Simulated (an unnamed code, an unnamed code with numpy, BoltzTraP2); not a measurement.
# MgO (Periclase): polar coupling, polarons and model mobilities

Estimate the carrier mobilities of MgO (Periclase) from masses, dielectric constants, phonons and deformation potentials.

Main program and level: unnamed code; DFT PBEsol, scalar-relativistic, plane waves, PAW.

The experiments to compare with:

“Infrared Optical Properties of Ferropericlase (Mg1-xFexO): Experiment and Theory” (2007, arxiv:0704.2267) reports for MgO, rocksalt, by infrared reflectance, oscillator fit (wedged single crystal slab, 295 K): ε∞ (high-frequency dielectric constant) 2.95 ± 0.1; infrared mode (TO phonon at Gamma (T1u)) 396.5 cm⁻¹.

The database entry behind the starting cell differs from later determinations by our own check (about 0.1 % long), so it need not match the best structure at ambient conditions.

## 1. The structure

It takes space group Fm-3m (No. 225, cubic). The conventional cell has a = 4.217 Å, b = 4.217 Å, c = 4.217 Å, α = 90.00°, β = 90.00°, γ = 90.00°. Nearest to Mg lie 6 O at 2.11 Å. Nearest to O lie 6 Mg at 2.11 Å. Farther neighbours and most contacts between anions are not listed.

## 2. Run at the given cell

The cell keeps its given size, so that the results do not carry the functional's error in volume. Symmetry or small forces leave the ions in place.

Input file input.yaml:

```yaml
crystal:
  lattice:
    - [0.0, 2.1085, 2.1085]
    - [2.1085, 0.0, 2.1085]
    - [2.1085, 2.1085, 0.0]
  atoms:
    - { symbol: Mg, position: [0.0, 0.0, 0.0] }
    - { symbol: O, position: [0.5, 0.5, 0.5] }
kpoints:
  mp_grid: { grid: [10, 10, 10] }
hamiltonian:
  xc: pbesol
scf:
  occupations: { method: gaussian, width: 0.02 }
output:
  forces: true
  stress: true
  eigenvalues: true
  populations: true
  write_density: true
  write_potential: true
  elf: true
  volumetric_format: npy
```

Run with:

```sh
$ dft run input.yaml --threads 4 --pin off --max-ram 9216MiB --backend cpu --events-out ev --progress --plain --runs-dir out
```

Numbers of over 12 decimals in the logs are rounded to 6 here.

What it wrote:

```text
Engine: dft, aarch64-unknown-linux-gnu
Pseudopotentials: kind: paw
Pseudopotential: Mg, paw, valence charge 10, recommended cutoff 420 eV (normal), Mg.paw
Pseudopotential: O, paw, valence charge 6, recommended cutoff 420 eV (normal), O.paw
Functional definition: PBEsol
  exchange = pbesol_x
  correlation = pbesol_c
Crystal: 2 atoms, lattice volume = 18.748 Å³
[...]
k-point 1: bands = [... 4 lower, -9.0960, 7.3079, 7.9021, 7.9021, 13.2047, 22.3480, 23.8624, 23.8624]
  k-point 2: bands = [... 4 lower, -8.7924, 5.9759, 7.7307, 7.7307, 14.3986, 20.8298, 24.3404, 24.3404]
  k-point 46: bands = [... 4 lower, -7.5847, 4.6154, 5.4262, 6.2255, 18.8116, 19.6784, 19.9935, 23.7337]
--- Löwdin populations: 2 sites ---
  site symbol       q [e]
     0     Mg      8.4738
     1      O      7.3745
  spilling = 0.009484 (of n_electrons = 16.000000)
[key lines of the parts left out:]
SCF converged after 6 iterations
Free energy (F): -2475.871378 eV
Fermi energy:    10.270186 eV
P = ⅓ Tr σ = -0.3211 GPa (-3.211 kbar)
```

Elapsed: 0.42 s, on 4 threads of Arm Neoverse V2, shared host; peak memory 0.26 GiB; 1.2 s of CPU time.

Numbers from this step:

| Quantity | Value |
| --- | --- |
| free energy | -2475.8714 eV |
| pressure | -0.3211 GPa |
| energy per atom | -1237.9357 eV |
| volume per atom | 9.374 Å³ |
| VBM k | 0, 0, 0 |
| CBM k | 0, 0, 0 |
| gap on the ground-state mesh | 4.600 eV |
| direct gap on the ground-state mesh | 4.600 eV |

At this level the gap is 4.60 eV on the k-mesh of the self-consistent run, which can miss the band edges.

## 3. Effective masses

The curvature is taken from levels at small steps around each extremum, in 13 directions and at two step lengths.

input.yaml, the sections that differ from step 2:

```yaml
scf:
  occupations: { method: gaussian, width: 0.01 }
  n_extra_bands: 8
output:
  eigenvalues: true
  eigenstates:
    kpoints:
      - [0.0, 0.0, 0.0]
      - [0.0, 0.002684626, 0.002684626]
      - [0.002684626, 0.0, 0.002684626]
      - [0.002684626, 0.002684626, 0.0]
      - [0.001898317, 0.001898317, 0.003796634]
      - [-0.001898317, 0.001898317, 0.0]
      - [0.001898317, 0.003796634, 0.001898317]
      - [-0.001898317, 0.0, 0.001898317]
      [... 98 more points cut here ...]
checkpoint:
  read: start.run
  write: ck
  compress: false
  write_wavefunctions: false
  write_every: 100000
# crystal, kpoints, hamiltonian: as in step 2
```

What it wrote:

```text
Warning: checkpoint.read: basis.xc_grid differs: saved 2, current 1 (points along each axis for each point of the dense box; where the key is left out runs that use forces, runs that use the stress, dielectric runs by a finite field, finite-displacement phonons, runs of phonons.displacement_patterns under a GGA or a meta-GGA, phonons by method: dfpt, dielectric runs by the response, runs on support functions, runs on [...]
[...]
--- Band table (eV; the first three rows and the last of 47) ---
  k-point 0: bands = [... 4 lower, -9.2065, 7.9701, 7.9701, 7.9701, 12.5703, 23.6252, 23.6252, 23.6252, ... 4 higher]
  k-point 1: bands = [... 4 lower, -9.0959, 7.3079, 7.9021, 7.9021, 13.2048, 22.3481, 23.8625, 23.8625, ... 4 higher]
  k-point 2: bands = [... 4 lower, -8.7923, 5.9759, 7.7307, 7.7307, 14.3987, 20.8299, 24.3405, 24.3405, ... 4 higher]
  k-point 46: bands = [... 4 lower, -7.5846, 4.6155, 5.4262, 6.2255, 18.8116, 19.6784, 19.9936, 23.7338, ... 4 higher]
[key lines of the parts left out:]
SCF converged after 6 iterations
Free energy (F): -2475.871403 eV
Fermi energy:    10.270201 eV
```

Wall time 0.66 s (4 threads); peak memory 0.25 GiB; 2 s of CPU time.

Numbers from this step:

* gap: 4.600 eV
* least direct gap at the extrema: 4.600 eV

Principal masses from central differences at 0.008 and 0.03 1/Å; none where several bands meet, where no mass tensor could be fitted or where the gap at the point is too small for a parabola. Band extrema:

| band | point | k1 | k2 | k3 | valleys in the zone | degeneracy | E - E_VBM (eV) | direct gap there (eV) | m1 (m_e) | m2 (m_e) | m3 (m_e) | DOS mass of one valley (m_e) | conductivity mass (m_e) | non-parabolicity (1/eV) |
| --- | --- | --- | --- | --- | --- | --- | --- | --- | --- | --- | --- | --- | --- | --- |
| conduction | Γ | 0 | 0 | 0 | 1 | 1 | 4.6 | 4.6 | 0.34 | 0.34 | 0.34 | 0.34 | 0.34 | - |
| valence | Γ | 0 | 0 | 0 | 1 | 3 | 0 | 4.6 | - | - | - | - | - | - |

The refined gap is 4.600 eV, within a few meV of the value on the ground-state mesh. The valence top is threefold here, which spin–orbit coupling would split.

## 4. Deformation potentials

Levels of different cells share no zero. Differences between bands need none; single edges are taken against the potential at the nuclei and a deep semicore band.

This step: DFT PBEsol, scalar-relativistic, plane waves, PAW (unnamed code with numpy post-processing).

This step gave:

```yaml
bulk_modulus: 156.1 GPa
conduction_volume_potential: -6.088 eV, from the deepest semicore band
valence_volume_potential: 3.494 eV, from the deepest semicore band
c11: 289.7 GPa
c12: 89 GPa
c44: 144 GPa
shear_deformation_potential_b: 0.73 eV (Bir-Pikus, valence band at Γ)
shear_deformation_potential_d: -4.314 eV (Bir-Pikus, valence band at Γ)
effective_acoustic_potentials: 6.09, 6.12 eV, electrons and holes, as the scattering model takes them: the volume part, with a shear part where a uniaxial potential or b and d were obtained; below cubic symmetry the r.m.s. over the strain directions that were run, each counted once
volume_deformation_potential_of_the_gap: -9.581 eV, dE_gap/dlnV
pressure_coefficient_of_the_gap: 61.4 meV/GPa
```

Central differences at +-0.005; hydro per unit volume strain; trig: xy = yz = xz; mean over a degenerate set; potential at the nuclei: smooth potential under a Gaussian of 0.2 Å, mean over atoms; neither reference gives absolute potentials. Deformation, by row:

| strain | band | point | kx (Å⁻¹) | ky (Å⁻¹) | kz (Å⁻¹) | dE/d(strain), from the electrostatic potential at the nuclei (eV) | the same from the deepest semicore band (eV) | lowest branch less the mean (eV) | highest branch less the mean (eV) |
| --- | --- | --- | --- | --- | --- | --- | --- | --- | --- |
| hydro | conduction | Γ | 0 | 0 | 0 | -7.936 | -6.088 | - | - |
| hydro | valence | Γ | 0 | 0 | 0 | 1.645 | 3.494 | 0 | 0 |
| zz | conduction | Γ | 0 | 0 | 0 | -7.941 | -6.086 | - | - |
| zz | valence | Γ | 0 | 0 | 0 | 1.639 | 3.495 | -0.73 | 1.459 |
| trig | conduction | Γ | 0 | 0 | 0 | -0.017 | -0.019 | - | - |
| trig | valence | Γ | 0 | 0 | 0 | 0.005 | 0.004 | -14.95 | 7.473 |

One per cent more volume, by uniform scaling, moves the gap of 4.60 eV by -96 meV.

## 5. Zone-centre phonons and dielectric response

The response to fields and displacements at Γ gives ε∞, the Born charges and the optical modes.

This step: DFT PBEsol, scalar-relativistic, plane waves, PAW (unnamed code).

input.yaml, the sections that differ from step 3:

```yaml
scf:
  occupations: { method: fixed }
output:
  eigenvalues: true
phonons:
  method: dfpt
  dielectric: true
  rigid_motions: translations
# crystal, kpoints, hamiltonian: as in step 3
# checkpoint: removed
```

What it wrote:

```text
[...]
Crystal: 2 atoms, lattice volume = 18.748 Å³
Basis set: ecut = 420 eV, 339 PW (Γ), exchange–correlation on 40×40×40 points (8 copies of the dense FFT grid, shifted against one another)
Bands: 12, of which v1, the nominal top of the filled ones, is band 8 counted from 1 (7 counted from 0)
Symmetry: 48 space group operations
k-points: 102 of 1000 (irreducible under 8 space group operations, time reversal used)
[...]
optical modes at Γ + LO–TO along q̂ = [1.0000, 0.0000, 0.0000]:
      ω (cm⁻¹)  modes    IR ((D/Å)²/amu)
[...]
optical modes at Γ + LO–TO along q̂ = [0.0000, 1.0000, 0.0000]:
      ω (cm⁻¹)  modes    IR ((D/Å)²/amu)
        385.66      2            18.7713
        691.02      1             9.3857
  optical modes at Γ + LO–TO along q̂ = [0.0000, 0.0000, 1.0000]:
      ω (cm⁻¹)  modes    IR ((D/Å)²/amu)
        385.66      2            18.7713
        691.02      1             9.3857
[key lines of the parts left out:]
SCF converged after 7 iterations
Free energy (F): -2475.871378 eV
Fermi energy:    7.970075 eV
```

The job ended after 2.8 s (4 threads; peak memory 0.33 GiB; 9.6 s of CPU time).

This step gave:

```yaml
gamma_frequencies: 0, 0, 0, 385.7, 385.7, 385.7 cm⁻¹ (negative: imaginary), no LO-TO term
point_group: m-3m
```

ε∞:

```
3.25 0.00 0.00
0.00 3.25 0.00
0.00 0.00 3.25
```

ε₀ (ions relaxed, fixed cell):

```
10.43  0.00  0.00
 0.00 10.43  0.00
 0.00  0.00 10.43
```

Born charge (rows field, columns displacement) (e), principal values of the symmetric part by kind of site:

```
atom  atoms with these values    low  middle   high   mean
 Mg1                        1   1.98    1.98   1.98   1.98
  O2                        1  -1.98   -1.98  -1.98  -1.98
```

In full for Mg1:

```
1.98 0.00 0.00
0.00 1.98 0.00
0.00 0.00 1.98
```

Transverse modes. Lines of the infrared spectrum (strongest = 100):

```csv
position (cm⁻¹),label,"IR intensity ((D/A)^2/amu), degenerate modes summed, relative"
386,T1u,100
```

No LO-TO term; unit eigenvectors of the mass-weighted matrix. The modes at Γ (shares of kinetic energy by element, %):

```csv
mode,frequency (cm⁻¹),symmetry,Mg %,O %
1,0.0,T1u,60,40
2,0.0,T1u,60,40
3,0.0,T1u,60,40
4,385.7,T1u,40,60
5,385.7,T1u,40,60
6,385.7,T1u,40,60
```

Displacements in mode 5 (385.7 cm⁻¹), the largest set to 1:
```
Mg1  0.00  0.00 -0.66
O2   0.00  0.00  1.00
```

The ions raise the dielectric constant from 3.25 to 10.4, as means over the axes. At Γ itself the modes leave out the LO-TO term; with it the longitudinal polar modes lie above their transverse partners.

## 6. Models fed with these numbers

The masses and dielectric data now enter closed formulas: Feynman's polaron for polar coupling, and, with the potentials and the stiffness, relaxation times for acoustic, polar and impurity scattering.

This step: DFT PBEsol, scalar-relativistic, plane waves, PAW (unnamed code with numpy post-processing).

Numbers from this step:

* electron hydrogenic level: 42.5 meV, effective-mass donor or acceptor, conductivity mass and static constant
* electron bohr radius: 16.2 Å

Parabolic valleys; elastic rates added, polar scattering with in-scattering (Rode's ladder). Electrons at 300 K, model:

```
n = N_ionised (cm^-3)  mobility (cm²/Vs)  |S| (uV/K)  conductivity (S/cm)  power factor (uW/cm K²)
              1.00e15                341         908               0.0546                   0.0451
              1.00e16                334         711                0.535                     0.27
              1.00e17                298         517                 4.78                     1.28
              1.00e18                209         327                 33.5                     3.59
              1.00e19                112         138                  180                     3.44
              1.00e20               80.2          41                 1290                     2.17
```

Isotropic Froehlich model, one effective LO mode; binding, v, w, mass and radius near 0 K, while the mobility takes v and w at 300 K. Polarons, by row:

```
 carrier  Froehlich alpha  alpha hw (meV)  Feynman binding energy (meV)     v     w  model mass v²/w² (band masses)  radius (Å)  Hellwarth mobility at 300 K (cm²/Vs)
electron             1.56             133                           137  3.13  2.74                            1.31          23                                  91.3
    hole              4.2             359                           386   3.7  2.27                            2.66        4.84                                  2.49
```

300 K, model. Mobility, electron, mobility against carriers:

```
carriers (cm^-3)  mobility, electron, mobility (cm²/Vs)
          1.0e15                                    341
          1.0e16                                    334
          1.0e17                                    298
          1.0e18                                    209
          1.0e19                                    112
          1.0e20                                   80.2
```

Models at n = N_ionised = 1e16 cm^-3; no intervalley or optical deformation scattering. Table of electron mobility by temperature; values in cm²/Vs:

```csv
temperature (K),Hellwarth polaron,acoustic,polar optical,impurity,total
100,27200,41200,3.0e5,11700,7150
150,1430,22400,11300,18600,4370
200,348,14600,2120,26200,1580
300,91.3,7930,361,42800,334
400,48.4,5150,138,61200,133
500,33.5,3690,75.9,81000,73.8
700,22.1,2230,38.1,1.2e5,37.3
```

Models at n = N_ionised = 1e16 cm^-3; no intervalley or optical deformation scattering. The hole mobility, Hellwarth polaron by temperature:

```
temperature (K)  hole mobility, Hellwarth polaron (cm²/Vs)
            100                                        749
            150                                       39.5
            200                                       9.66
            300                                       2.49
            400                                       1.31
            500                                      0.917
            700                                      0.637
```

Formulas: α = (e²/4πε₀ħ)(1/ε∞ − 1/ε₀)√(m/2ħω) with the density-of-states mass of one valley; Feynman's variational v and w at temperature (Ōsaka), with Hellwarth's mobility on the conductivity mass; acoustic rate ∝ D² kT g(E)/C; Brooks–Herring impurities; elastic rates added at each energy, and the polar term solved with its in-scattering on Rode's ladder of energies E ± ħω; hydrogenic level 13.6 eV · m/ε₀² on the conductivity mass. The relaxation-time rows were computed again from the same inputs, since a first pass had left out the in-scattering and read low.

The models took:

| Property | Result |
| --- | --- |
| masses from | DFT PBEsol, scalar-relativistic, plane waves, PAW  |
| coupling from | DFT PBEsol, scalar-relativistic, plane waves, PAW  |
| ε∞ | 3.248  |
| ε static | 10.43  |
| LO energy | 85.68 meV, effective (Hellwarth-Biaggio B) |
| longitudinal modulus | 324.7 GPa |
| potential reference | deepest semicore band  |
| electron DOS mass | 0.34 m_e, one valley and band |
| electron conductivity mass | 0.34 m_e |
| electron valleys or bands | 1  |
| electron deformation potential | 6.09 eV (0.5 at least) |
| hole DOS mass | 2.47 m_e, one valley and band |
| hole conductivity mass | 2.25 m_e |
| hole valleys or bands | 3  |

## 7. Summary of results

- electron polaron: α = 1.56, binding 137 meV, Hellwarth mobility (polar modes) 91.3 cm²/Vs at 300 K
- hole polaron: α = 4.2, binding 386 meV, Hellwarth mobility (polar modes) 2.49 cm²/Vs at 300 K
- electron mobility, model, 300 K, 1e17 cm⁻³: 298 cm²/Vs
- electron hydrogenic level: 42.5 meV, effective-mass donor or acceptor, conductivity mass and static constant
- electron bohr radius: 16.2 Å

**Reading.** The relaxation-time mobilities include in-scattering, computed again from the inputs after a first pass without it. Both carriers couple with intermediate strength, and form large polarons of raised mass. No relaxation-time mobility is given for the hole: its polar coupling is too strong for a scattering picture. The continuum model cannot tell whether a carrier traps itself on a few atoms, as holes do in many halides and oxides. Two models stand side by side: the polaron model dresses the carrier and counts polar modes alone, while the relaxation-time model keeps the bare mass and adds acoustic and impurity scattering, so their mobilities need not agree. Hellwarth's formula also reads low where kT is well under the phonon energy, by about 3kT/2ħω. For electrons at 300 K and 1e16 cm⁻³ the polar optical scattering limits the model's mobility. These are closed-form models on parabolic, isotropic bands, good for trends. They leave out intervalley, optical deformation and piezoelectric scattering, so where polar coupling is weak the mobilities can be several times too high, for holes up to ten times. Semilocal functionals usually give gaps that are too small, and light masses that are too light along with them. Without spin–orbit coupling the valence top is threefold; the coupling would split off one band and change the heavy-hole masses. Heavy hole masses rest on level differences of a few meV, which the changing plane-wave count disturbs at this cutoff; they can be off by a quarter.

Calculation against experiment:

| quantity | measured | PBEsol |
| --- | --- | --- |
| ε∞ (mean of the tensor) | 2.95 | 3.25 (+10.1 %) |
| infrared mode, TO phonon at Gamma (T1u) (cm⁻¹) | 396.5 | 386 (-2.7 %) |

Measured values from arxiv:0704.2267 (2007).

How well it matches: The ε∞ is off by +10.1 %: fair agreement. The infrared mode is off by -2.7 %: good agreement. The grades are ours: good and fair within 7 and 18 % for the ε∞ and 3 and 7 % for the infrared mode. For infrared mode the calculation has a static lattice, without zero-point motion or thermal motion (measured at up to 295 K).

[Launcher and loader lines and one remark on files are left out of these logs.]

[Logs are printed without paths, hosts, clocks, repeated set-up lines and the standing remarks that a program may print on its own settings, such as how far it seeks lower states.]

[Hosts, paths, dates, database ids (printed as entryN), source tags and the programs' standing remarks are cut or masked in the printed files.]
